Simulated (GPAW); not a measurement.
MgO (P6_3mc), O K edge of atom 3, with 3 Mg at 1.97 Å and 1 Mg at 1.99 Å (tetrahedral, site symmetry 3m). Method: GPAW, LDA, full core hole (charged cell), 12-atom cell with 5.7 Å between holes, 5×5×5 k points, dipole transitions, Gaussian full width 0.9 eV up to 4 eV, rising linearly to 3.5 eV at 25 eV.

```
Mg O
1.0
     3.30779    0.00000    0.00000
    -1.65389    2.86463    0.00000
     0.00000    0.00000    4.98288
Mg O
2 2
Direct
  0.66667 0.33333 0.50216
  0.33333 0.66667 0.00216
  0.66667 0.33333 0.90244
  0.33333 0.66667 0.40244
```

Energy from the lowest empty level; a common scale on which the isotropic spectrum has a mean of 1 over the first 20 eV.

```csv
E (eV),curve 1,curve 2
-2.0,0.00,0.00
-1.0,0.00,0.00
0.0,0.01,0.01
1.0,0.07,0.07
2.0,0.28,0.25
3.0,1.16,0.82
4.0,3.03,2.55
5.0,0.82,1.91
6.0,1.11,1.19
7.0,2.01,1.50
8.0,1.17,1.15
9.0,1.14,1.75
10.0,1.36,1.77
11.0,1.06,0.78
12.0,0.72,0.38
13.0,0.46,0.31
14.0,0.41,0.41
15.0,0.57,0.61
16.0,0.72,0.69
17.0,0.86,0.71
18.0,1.04,0.86
19.0,1.38,1.18
20.0,1.68,1.41
21.0,1.71,1.33
22.0,1.54,1.17
23.0,1.27,1.12
24.0,0.98,1.14
25.0,0.79,1.14
26.0,0.77,1.08
27.0,0.86,1.03
28.0,0.91,1.01
29.0,0.82,0.94
30.0,0.65,0.81
31.0,0.53,0.67
```

The curves are for the electric vector along different Cartesian axes of the cell as given, averaged over the symmetry-equivalent atoms. Which is which?

Curve 1: along x (⊥ c) (the other in-plane axis gives the same curve within 3 %), main maxima 4.1 eV (3.03), 6.9 eV (2.03) and 20.6 eV (1.73). Curve 2: along z (c), main maxima 4.2 eV (2.65), 7.0 eV (1.50) and 9.5 eV (2.01). A K edge sees empty p states on the absorber. Each direction probes the empty orbitals that point along it. The holes are only 5.7 Å apart, so the shape is probably not converged with cell size; no larger cell was run here. The mesh is coarse (0.27 Å⁻¹ between points), so small maxima may be mesh ripples.

Wall times of the underlying runs (GPAW, LDA, MgO, cutoff 500 eV), all on 4 MPI ranks of AMD EPYC 9B14 (Zen 4), shared host:

| run | atoms | k-mesh | spectrum's k-mesh | empty bands | core hole | wall time |
| --- | --- | --- | --- | --- | --- | --- |
| SCF | 4 | 9×9×5 | – | – | – | 11 s |
| core-level spectrum | 12 | 4×4×4 | 5×5×5 | 87 | FCH | 1.7 min |

[Banner, clock and machine lines of the logs are left out without a mark of their own.]

[Logs are printed without paths, hosts, clocks, repeated set-up lines and the standing remarks that a program may print on its own settings, such as how far it seeks lower states.]

[Hosts, paths, dates, database ids (printed as entryN), source tags and the programs' standing remarks are cut or masked in the printed files.]

[Lists of maxima count a maximum above −3 eV only where it reaches 4 % of the highest in the window and stands out from its surroundings by 2 % of it (1.5 % where it reaches 55 %); shoulders and weaker maxima are passed over, and of the rest the first, up to two pre-edge ones and the few strongest are named.]
